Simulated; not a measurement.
# Y_Sc in MgSc2S4 (Fd-3m): charge-transition levels and formation energies

Aim: at which Fermi levels does Y_Sc in MgSc2S4 (Fd-3m) change its charge? The model is a cell of 56 host atoms with 1 Sc taken out and 1 Y put in.

Method: place-levels on PBEsol runs: charge-transition levels and formation energies with image-charge correction and potential alignment at the atomic sites.

Report form: the programs' logs are mostly left out.

### 1. The structure

The cell holds 56 atoms: 8 Mg, 15 Sc, 1 Y and 32 S. Cell: a = 10.581 Å, b = 10.581 Å, c = 10.581 Å, α = 90.0°, β = 90.0°, γ = 90.0°. It derives from MgSc2S4 (space group Fd-3m). Nearest the centre at fractional (0.625, 0.375, 0.375): Y23 at 0.00 Å, S31 at 2.56 Å, S51 at 2.56 Å, S41 at 2.56 Å, S40 at 2.56 Å, S47 at 2.56 Å, S55 at 2.56 Å, Sc13 at 3.74 Å.

Screening for the image-charge correction: ε∞ = 6.61, ε0 = 15.67, from a response run on this crystal (DFPT, PBEsol) at that run's own cell.

The cell's shortest repeat is 10.6 Å.

### 2. Charge states

Levels follow from differences of total energies between charge states, each relaxed by itself.

Random displacements of about 0.05 Å break the site symmetry at the start, so that the relaxation can reach a distorted minimum if there is one. Forces are taken at one point at (¼, ¼, ¼). The cell holds 1 electron more than the neutral one, with a uniform background that keeps it neutral on the whole. The electron count is odd, so at least one spin is unpaired; this run locks the moment at 1 μB.

The sampling was tested on the host first: at the k-points planned (1x1x1 shifted 0.25 0.25 0.25) its energy lies 0.000 eV an atom from the dense-mesh value, under the bound of 0.02 eV set for this test; that bounds the host's error, not the defect's.

One state's input; the others differ in charge, spin, start and seed, and in occupations where the table says so.

File qm1_M1.relax/input.yaml:

```yaml
crystal:
  lattice:
    - [10.58071308, 0.0, 0.0]
    - [0.0, 10.58071308, 0.0]
    - [0.0, 0.0, 10.58071308]
  atoms:
    - { symbol: Mg, position: [0.0, 0.0, 0.0] }
    - { symbol: Mg, position: [0.0, 0.5, 0.5] }
    - { symbol: Mg, position: [0.5, 0.0, 0.5] }
    - { symbol: Mg, position: [0.5, 0.5, 0.0] }
    - { symbol: Mg, position: [0.25, 0.25, 0.25] }
[... 1 atom line left out ...]
    - { symbol: Mg, position: [0.75, 0.25, 0.75] }
    - { symbol: Mg, position: [0.75, 0.75, 0.25] }
[... 2 atom lines left out ...]
    - { symbol: Sc, position: [0.625, 0.125, 0.125] }
    - { symbol: Sc, position: [0.625, 0.625, 0.625] }
    - { symbol: Sc, position: [0.375, 0.375, 0.625] }
[... 1 atom line left out ...]
    - { symbol: Sc, position: [0.875, 0.375, 0.125] }
[... 2 atom lines left out ...]
    - { symbol: Sc, position: [0.375, 0.625, 0.375] }
    - { symbol: Sc, position: [0.875, 0.125, 0.375] }
[... 3 atom lines left out ...]
    - { symbol: Sc, position: [0.625, 0.375, 0.375] }
[... 7 atom lines left out ...]
    - { symbol: S, position: [0.86691722, 0.36691722, 0.36691722] }
[... 3 atom lines left out ...]
    - { symbol: S, position: [0.86691722, 0.13308278, 0.13308278] }
[... 4 atom lines left out ...]
    - { symbol: S, position: [0.61691722, 0.61691722, 0.38308278] }
    - { symbol: S, position: [0.38308278, 0.38308278, 0.38308278] }
[... 5 atom lines left out ...]
    - { symbol: S, position: [0.63308278, 0.36691722, 0.13308278] }
[... 3 atom lines left out ...]
    - { symbol: S, position: [0.63308278, 0.13308278, 0.36691722] }
[... 3 atom lines left out ...]
    - { symbol: S, position: [0.61691722, 0.38308278, 0.61691722] }
    - { symbol: S, position: [0.61691722, 0.88308278, 0.11691722] }
  supercell: [1, 1, 1]
  defects: [{ substitution: { at: 22, symbol: "Y" } }]
total_charge: -1
basis:
  ecutwfc: 420
  xc_grid: 2
hamiltonian:
  xc: pbesol
kpoints:
  mp_grid: { grid: [1, 1, 1], shift: [0.25, 0.25, 0.25] }
magnetization:
  spin_polarized: true
  initial_magnetization: 1
  spin_locking: { lock_magnetization: hard }
scf:
  occupations: { method: fixed }
  max_iter: 80
output:
  forces: true
  charged_corrections: { epsilon: 6.61, static_epsilon: 15.67 }
relax:
  f_tol: 0.02
  max_steps: 80
  random_displacement: { amplitude: 0.05, seed: 4171 }
checkpoint:
  write: "../qm1_M1.relax.run"
  compress: false
  write_wavefunctions: true
  write_every: 100000
```

The run is started by

```console
dft run input.yaml --threads 4 --pin off --max-ram 7536MiB --backend cpu --events-out ev --progress --plain --runs-dir out
```

Defect states can disperse in a cell of this size, so the energy is taken again at a 2×2×2 shifted mesh, on the relaxed structure.

The run of this state that the levels use, under PBEsol:

File qm1_M1.point/input.yaml:

```yaml
crystal:
  checkpoint: "../qm1_M1.relax.run"
  host: checkpoint
total_charge: -1
basis:
  ecutwfc: 420
  xc_grid: 2
hamiltonian:
  xc: pbesol
kpoints:
  mp_grid: { grid: [2, 2, 2], shift: [0.5, 0.5, 0.5] }
magnetization:
  spin_polarized: true
  initial_magnetization: 1
  spin_locking: { lock_magnetization: hard }
scf:
  occupations: { method: fermi_dirac, width: 0.01 }
  max_iter: 80
output:
  forces: true
  eigenvalues: true
  charged_corrections:
    epsilon: 6.61
    static_epsilon: 15.67
    defect_position: [0.625, 0.375, 0.375]
  eigenstates: { localisation: true }
  populations: true
  efg: {}
  band_densities: [{ bands: [v1, v1] }, { bands: [c1, c1] }]
  write_density: true
  write_potential: true
  volumetric_format: npy
  elf: true
checkpoint:
  read: "../qm1_M1.relax.run"
  write: "../qm1_M1.point.run"
  compress: false
  write_wavefunctions: false
  write_every: 100000
```

Relaxations under PBEsol at one point at (¼, ¼, ¼); times on 4 threads of Arm Neoverse V1, shared host:

```
charge  moment (μB)  occupations    outcome  steps  largest displacement against the far atoms (Å)     time
    −1            1        fixed  converged      4                                            0.13  2.1 min
     0            0        fixed  converged      4                                            0.13     57 s
    +1            1        fixed  converged      4                                            0.13    2 min
```

Single points under PBEsol at a 2×2×2 shifted mesh; times on 4 threads of Arm Neoverse V1, shared host:

```
charge  moment (μB)  occupations    outcome     time
    −1            1  fermi-dirac  converged    4 min
     0            0  fermi-dirac  converged  1.8 min
    +1            1  fermi-dirac  converged  3.8 min
```

Distances (Å) from Y23 to the nearest atoms after relaxation with PBEsol:

```
charge  moment (μB)      1.      2.      3.      4.      5.      6.
    −1            1  S 2.68  S 2.68  S 2.68  S 2.68  S 2.68  S 2.68
     0            0  S 2.68  S 2.68  S 2.68  S 2.68  S 2.68  S 2.68
    +1            1  S 2.68  S 2.68  S 2.68  S 2.68  S 2.69  S 2.69
```

### 3. Levels against the band edges, PBEsol

A charged cell interacts with its images and the background, and its potential has another zero than the host's. place-levels removes the first by a point-charge model, screened by the static dielectric constant since the ions have relaxed around the charge, and the second by comparing potentials at atoms far from the defect.

The host is a run of the defect-free crystal in the same cutoffs, grids and k-points, so that basis and sampling errors cancel in part in the differences. Its band edges come from a run of the primitive cell that searches the zone for them. Chemical potentials are energies per atom of Sc (hcp) and Y (hcp), run with the same functional and cutoff.

File levels.point.yaml:

```yaml
host:
  run: host.point.run
  levels_from: { run: edges.point.run }
states: [qm1_M1.point.run, q0.point.run, qp1_M1.point.run]
geometry_from:
  qm1_M1.point.run: qm1_M1.relax.run
  q0.point.run: q0.relax.run
  qp1_M1.point.run: qp1_M1.relax.run
  host.point.run: host.relax.run
chemical_potentials:
  Sc:
    energy: -2111.368618
    dataset: <sha256 of the dataset>
  "Y":
    energy: -3795.069672
    dataset: <sha256 of the dataset>
epsilon: 6.61
static_epsilon: 15.67
vertical:
  - { from: qm1_M1.point.run, to: qm1_M1.point_neutral.run }
  - { from: qp1_M1.point.run, to: qp1_M1.point_neutral.run }
```

The run is started by

```console
dft place-levels levels.point.yaml -- --threads 4 --pin off --max-ram 7536MiB
```

The job ended after 0.35 s (4 threads of Arm Neoverse V1, shared host).

Under PBEsol the gap is 1.46 eV, (+1/0) 0.00 (with band filling), (0/−1) 1.47 (outside the gap) (with band filling) eV.

Levels between the charges placed, in eV above the valence top:

```
        gap (eV)  (+1/0)  (0/−1)
PBEsol      1.46    0.00    1.47
```

Corrections by state:

```
charge  moment (μB)  image terms and alignment (eV)  band filling (eV)  ε used  over the lowest of its charge, as the program ranks them, band filling apart (eV)
    +1          1.0                           0.138             -0.180   15.67                                                                              0.000
     0          0.0                           0.000                  -       -                                                                              0.000
    −1          1.0                          -0.047             -0.403   15.67                                                                              0.000
```

The charged structures listed were also run neutral, and place-levels reads from each pair, by the potential or the spins, how wide the charge is by which they differ; that can be the carrier of either run.

```
charge  rms radius (Å)  spread where it is widest against the cell (Å)  wide from (Å)  reading
    +1             8.9                                            5.11           1.83     wide
    −1             7.4                                            4.29           1.83     wide
```

The neutral runs of these pairs need not share the spin of the lowest neutral state, and very wide values only mean spread over the cell.

From the program's caveats on the states, each cut to its opening words:

- charge +1 (1 μB): it parts from the run at its places by a charge that spreads by about 5.1 Å along one vector (1.8 Å or more is wide), by its potential at epsilon 6.61, taken [...]
- charge +1 (1 μB): a band-filling correction moves a carrier to the host's band edge, which changes its energy by -0.180 eV
- charge −1 (1 μB): it parts from the run at its places by a charge that spreads by about 4.3 Å along one vector (1.8 Å or more is wide), by its potential at epsilon 6.61, taken [...]
- charge −1 (1 μB): a band-filling correction moves a carrier to the host's band edge, which changes its energy by -0.403 eV

Formation energies (eV), elemental references (Δμ(Sc) = 0.00 eV, Δμ(Y) = 0.00 eV):

```
charge  Fermi level at the valence top  at the conduction bottom
    +1                           -0.27                      1.20
     0                           -0.27                     -0.27
    −1                            1.21                     -0.26
```

### 4. The same at the relaxations' own k-points

The relaxations' own energies give the levels at their sampling, for comparison.

File levels.relax_mesh.yaml:

```yaml
host:
  run: host.relax.run
  levels_from: { run: edges.relax.run }
states: [qm1_M1.relax.run, q0.relax.run, qp1_M1.relax.run]
chemical_potentials:
  Sc:
    energy: -2111.368618
    dataset: <sha256 of the dataset>
  "Y":
    energy: -3795.069672
    dataset: <sha256 of the dataset>
```

The run is started by

```console
dft place-levels levels.relax_mesh.yaml -- --threads 4 --pin off --max-ram 7536MiB
```

It took 0.12 s on 4 threads.

Levels between neighbouring charges, in eV above the valence top:

```
                        gap (eV)  (+1/0)  (0/−1)
one point at (¼, ¼, ¼)      1.46    0.00    1.47
  a 2×2×2 shifted mesh      1.46    0.00    1.47
```

Going from one point at (¼, ¼, ¼) to a 2×2×2 shifted mesh moves formation energies against the elements by up to 0.00 eV; band-filling terms, which differ between samplings, are in these energies.

### 5. place-levels, LDA

LDA on the same structure is run to see how far the result rests on the functional, though not on the errors that semilocal functionals share; the sampling changes too, to one point at (¼, ¼, ¼), so differences hold both changes.

qm1_M1.lda/input.yaml, as its differences from qm1_M1.point/input.yaml of step 2:

```diff
@@ -8,5 +8,5 @@
 hamiltonian:
-  xc: pbesol
+  xc: lda
 kpoints:
-  mp_grid: { grid: [2, 2, 2], shift: [0.5, 0.5, 0.5] }
+  mp_grid: { grid: [1, 1, 1], shift: [0.25, 0.25, 0.25] }
 magnetization:
@@ -32,6 +32,4 @@
   volumetric_format: npy
-  elf: true
 checkpoint:
-  read: "../qm1_M1.relax.run"
-  write: "../qm1_M1.point.run"
+  write: "../qm1_M1.lda.run"
   compress: false
```

Run time: 78 s. Hardware: 4 threads; peak memory 3.4 GiB; 5.1 min of CPU time.

File levels.lda.yaml:

```yaml
host:
  run: host.lda.run
  levels_from: { run: edges.lda.run }
states: [qm1_M1.lda.run, q0.lda.run, qp1_M1.lda.run]
geometry_from:
  qm1_M1.lda.run: qm1_M1.relax.run
  q0.lda.run: q0.relax.run
  qp1_M1.lda.run: qp1_M1.relax.run
  host.lda.run: host.relax.run
chemical_potentials:
  Sc:
    energy: -2089.014306
    dataset: <sha256 of the dataset>
  "Y":
    energy: -3745.553766
    dataset: <sha256 of the dataset>
```

The run is started by

```console
dft place-levels levels.lda.yaml -- --threads 4 --pin off --max-ram 7536MiB
```

It took 0.2 s on 4 threads.

Under LDA the gap is 1.36 eV, (+1/0) 0.00 (with band filling), (0/−1) 1.38 (outside the gap) (with band filling) eV.

### 6. A changed set-up

In this try the input is made faulty on purpose, to show what that does.

Another version of the file is tried.

levels.try0.yaml is levels.point.yaml with these lines changed:

```diff
-  run: host.point.run
+  run: qm1_M1.point.run
```

The run is started by

```console
dft place-levels levels.try0.yaml -- --threads 4 --pin off --max-ram 7536MiB
```

The change: a defect cell named as host.

No levels were formed: the file was rejected.

### 7. The ladder

Levels between neighbouring charges, in eV above each run's own valence top:

```
                                     gap (eV)  (+1/0)  (0/−1)  CPU time a state at this stage (restarts are quicker than cold starts)
         PBEsol, 2×2×2 shifted mesh      1.46    0.00    1.47                                                                  12 min
LDA on PBEsol structures, (¼, ¼, ¼)      1.36    0.00    1.38                                                                   4 min
```

### 8. Summary of results

```yaml
gap_of_the_host: 1.46 eV (PBEsol)
level_plus_1_over_0: 0.00 eV above the valence top (-0.18 eV above the valence top without the band-filling term)
level_0_minus_1: 1.47 eV above the valence top, past the conduction bottom (1.88 eV above the valence top without the band-filling term)
lowest_of_the_charges_placed_just_above_the_valence_top_0p02_ev: 0
lowest_of_the_charges_placed_just_below_the_conduction_bottom_0p02_ev: 0
lowest_formation_energy_at_mid_gap_of_the_charges_run_elemental_references: -0.27 eV
```

Of the charges placed (−1, 0 and +1), 0 is the lowest from 0.02 eV above the valence top to 0.02 eV below the conduction bottom, a gap of 1.46 eV. States placed: +1 at 1 μB; 0 at 0 μB; −1 at 1 μB. Other spin states or structures, where not listed, weren't placed. The program finds carriers beyond a band edge of the host and adds a band-filling term at charge −1 (-0.40 eV) and +1 (-0.18 eV); steps to such a charge show no bound level, and a defect level inside a band would be read the same way. Y is taken at its element; compounds, which aren't counted here, bound the chemical potentials and would shift these formation energies. The lowest formation energy (elemental references) is negative across the gap, so the defect would form by itself: these chemical potentials lie beyond what competing compounds allow, or the host is unstable against it. Going from one point at (¼, ¼, ¼) to a 2×2×2 shifted mesh moves formation energies against the elements by up to 0.00 eV; band-filling terms, which differ between samplings, are in these energies. Keep in mind: PBEsol makes the gap too small and tends to spread out bound carriers.

[Logs are printed without paths, hosts, clocks, repeated set-up lines and the standing remarks that a program may print on its own settings, such as how far it seeks lower states.]

[Hosts, paths, dates, database ids (printed as entryN), source tags and the programs' standing remarks are cut or masked in the printed files.]

[Where a table of states has a column of steps, it counts the stored structures, which are thinned; the runs took as many ionic steps or more.]

[A defect's name tells the site on which it was built; relaxed atoms can leave that site.]

[For some hosts the program warned that the k-mesh of the response run may be too coarse for force constants and the static dielectric constant; such warnings are not shown here.]
